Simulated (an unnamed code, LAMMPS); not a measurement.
# Squeezing and shearing glassy ZnIn2Ga2O7 (180 atoms): runs compared

How stiff is glassy ZnIn2Ga2O7 (180 atoms), and how do its levels respond to strain?

Computed with the unnamed code: Kohn-Sham DFT, LDA, PAW (set soft_2), plane waves.

### Step 1. The cell as built

The cell holds 180 atoms: 30 Ga, 30 In, 105 O and 15 Zn. Cell: a = 13.276 Å, b = 13.276 Å, c = 13.276 Å, α = 90.0°, β = 90.0°, γ = 90.0°. 180 atoms (30 Fe, 30 Sc, 105 O, 15 Zn) placed at random at 4.03 g/cm³, melted at 4500 K for 20 ps at fixed volume with the Morse and Coulomb pair potential with partial charges (Pedone, Malavasi, Menziani, Cormack and Segre, J. Phys. Chem. B 110, 11780 (2006)). Quenched from 4500 K to 300 K at 20 K/ps and fixed volume, held 5 ps. Then Fe was replaced by Ga, Sc was replaced by In (the potential has no terms for the new elements, so the cell is a start for a DFT relaxation).

Limits known from the start: The quench rate of 20 K/ps is many orders above laboratory rates, so the cell is likely richer in defects and strain than a real sample. The network of bonds at the start is that of the classical potential that made the cell, and needn't be the one that DFT or experiment would give. The Brillouin zone is sampled at Γ only.

### Step 2. The reference run

The reference is a single point at the end of the relaxation.

Every strained cell starts from the geometry of this run, and its atoms are relaxed with the cell held.

Its input, with most atom lines left out:

```yaml
crystal:
  lattice:
    - [12.63367, 0.05567, -0.07842]
    - [0.05567, 12.95834, -0.10858]
    - [-0.07842, -0.10858, 12.91986]
  atoms:
    - { symbol: Ga, position: [0.26491, 0.63098, 0.77752] }
    - { symbol: Ga, position: [0.47284, 0.07713, 0.88517] }
    - { symbol: Ga, position: [0.29943, 0.87533, 0.16117] }
    - { symbol: Ga, position: [0.04524, 0.99561, 0.90611] }
    - { symbol: Ga, position: [0.84932, 0.24696, 0.09039] }
    - { symbol: Ga, position: [0.35434, 0.67375, 0.00436] }
    - { symbol: Ga, position: [0.49516, 0.89169, 0.0275] }
    [... atom lines 8 to 180 left out ...]
kpoints:
  mp_grid: { grid: [1, 1, 1] }
hamiltonian:
  xc: lda
scf:
  occupations: { method: fermi_dirac, width: 0.05 }
output:
  forces: true
  stress: true
  populations: true
  dos:
    method: { smearing: { sigma: 0.08 } }
    de: 0.1
    projected: { site_lists: { Ga: [Ga], In: [In], O: [O], Zn: [Zn] } }
  eigenvalues: true
  write_density: true
  write_potential: true
  volumetric_format: npy
  elf: true
```

- free energy per atom: -2121.9135 eV/atom
- r.m.s. force component: 0.00336 eV/Å
- pressure: -0.00494 GPa

Filled and empty levels are parted by 1.10 eV (at Γ alone); a local or semilocal functional tends to put such gaps too low. In a disordered cell it changes from sample to sample, and tail or defect levels can set it.

### Step 3. The runs

Each row is one run, on 16 threads of Arm Neoverse V1, shared host. The free energy is the program's total, comparable only between runs with the same functional, potentials and atoms.

```tsv
run	atoms	outcome	ionic steps, all passes	free energy (eV)	time	host memory (GiB)
Single point at the start	180	converged	-	-381923.086	38 s	5.1
Cell and atoms relaxed	180	converged	54	-381944.426	29 min	5.5
Single point at the relaxed geometry	180	converged	-	-381944.426	53 s	4.8
Volume -3 %	180	converged	18	-381944.151	10 min	4.9
Volume +3 %	180	converged	21	-381944.036	12 min	5.1
Volume -6 %	180	converged	15	-381942.065	8.3 min	4.7
Volume +6 %	180	converged	18	-381942.190	11 min	5.1
Volume -10 %	180	converged	20	-381936.398	10 min	4.6
Stretched by 1 % along x	180	converged	4	-381944.308	2.2 min	4.9
Compressed by 1 % along x	180	converged	5	-381944.298	3.1 min	4.8
Sheared by 2 % in xy	180	converged	5	-381944.329	3.1 min	4.9
```

In some runs the program notes that the SCF threshold is loose for the stress.

### Step 4. Pressure against volume

Atoms are relaxed at each volume, in the scaled cell.

```tsv
volume change (%)	volume (Å³/atom)	energy change (meV/atom)	pressure (GPa)	largest move on relaxing (Å)	bonds	gap (eV)
-10	10.574	44.60	14.27	1.18	410	1.07
-6	11.044	13.12	7.62	1.09	397	1.07
-3	11.397	1.53	3.02	1.06	393	1.04
+0	11.749	0.00	0.00	-	389	1.10
+3	12.102	2.17	-2.95	0.62	388	1.02
+6	12.454	12.43	-5.18	0.77	380	0.936
```

### Step 5. Uniaxial strain and shear

Stress (GPa, compression positive) less that of the relaxed cell, atoms relaxed:

```tsv
strain	xx	yy	zz	xy	energy change (meV/atom)
stretched by 1 % along x	-2.014	-0.809	-0.933	-0.041	0.66
compressed by 1 % along x	2.032	0.828	0.924	0.020	0.71
sheared by 2 % in xy	-0.034	0.108	0.005	-0.808	0.54
```

### Step 6. Findings

The bulk modulus, from the slope of pressure against ln V over the three points nearest the relaxed volume, is 99.3 GPa; between neighbouring points the slope runs 153, 146, 99, 99 and 78 GPa from the smallest volume up, without a steady fall, so no pressure derivative is given. The count of bonds runs from 380 to 410 over the series, so at some points contacts cross the cutoffs. At -10 %, -6 %, -3 %, +3 % and +6 % some atom moved by over 0.5 Å on relaxing, so those points may sit in another local minimum. The curvature of the energy over the same three points gives 56.0 GPa instead, so stress and energy disagree and the modulus is uncertain by that much. The gap goes from 1.07 eV at the smallest volume to 0.936 eV at the largest, not monotonically (lowest 0.936, highest 1.10 eV), on the run's k-points. In the Cartesian axes of the cell, finite differences give C11 = 202, C12 = 81.9, C13 = 92.8 and C66 = 40.4 GPa (the shear of 2 % is the engineering strain, εxy = 0.01). The mean of C11, C12 and C13, which equals the bulk modulus in a cubic or isotropic solid, is 126 GPa: it lies 26 % over the bulk modulus from the volumes. For an isotropic solid C66 would equal (C11 − C12)/2 = 60.2 GPa; so small a sample needn't be isotropic, and C66 rests on one shear. With the bulk modulus and C66 as K and G, Young's modulus would be about 107 GPa and Poisson's ratio 0.32.

Caveats: Strains are finite and relaxations stop at the force tolerance of the input, which can leave moduli too stiff; they are those of a static cell at zero temperature. Volumes are changed with the cell's shape held, so in an anisotropic solid the modulus lies over the one under free hydrostatic load. The program notes that the SCF threshold of the relaxations is loose for the stress.

The DFT runs together took 1.5 h of wall time.

[Logs are printed without paths, hosts, clocks, repeated set-up lines and the standing remarks that a program may print on its own settings, such as how far it seeks lower states.]

[Hosts, paths, dates, database ids (printed as entryN), source tags and the programs' standing remarks are cut or masked in the printed files.]
